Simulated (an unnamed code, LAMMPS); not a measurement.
## Liquid Cu32Mg68 (at. %) at 1900 K (72 atoms): a reference run and its variants

Density of this cell: 2.41 g/cm³. The cell holds 72 atoms: 23 Cu and 49 Mg. Its edges and angles: a = 12.223 Å, b = 12.223 Å, c = 12.223 Å, α = 90.0°, β = 90.0°, γ = 90.0°. 72 atoms (23 Cu, 49 Mg) placed at random at 2.85 g/cm³, melted at 2000 K for 10 ps at fixed volume with the MEAM Al-Si-Mg-Cu-Fe potential (Jelinek et al., Phys. Rev. B 85, 245102 (2012)). Snapshot at the end of a hold of 10 ps at 1900 K and zero pressure.

Geometry: as built.

Reference run: Kohn-Sham DFT, PBE, PAW (set soft_2), plane waves (unnamed code), cutoff 420 eV, k-mesh 2×2×2, cold smearing of 0.15 eV.

* r.m.s. force component: 0.7838 eV/Å
* pressure: -0.217 GPa
* spacing of highest filled and lowest empty level: 0.0202 eV
* SCF cycles: 11
* time: 9.2 min on 4 threads of Arm Neoverse V1, shared host

Variants, in no order:
A. Γ point alone
B. support functions medium
C. cutoff 300 eV

**Question.** Rank the variants by how far their forces lie from the reference's, least first.

B, C, A.

```tsv
variant	Δ force, r.m.s. (meV/Å)	share of r.m.s. force (%)
B. support functions medium	0.788	0.101
C. cutoff 300 eV	13.0	1.65
A. Γ point alone	117	14.9
```

The electron count is odd and the run has no spin polarisation.

[Logs are printed without paths, hosts, clocks, repeated set-up lines and the standing remarks that a program may print on its own settings, such as how far it seeks lower states.]

[Hosts, paths, dates, database ids (printed as entryN), source tags and the programs' standing remarks are cut or masked in the printed files.]
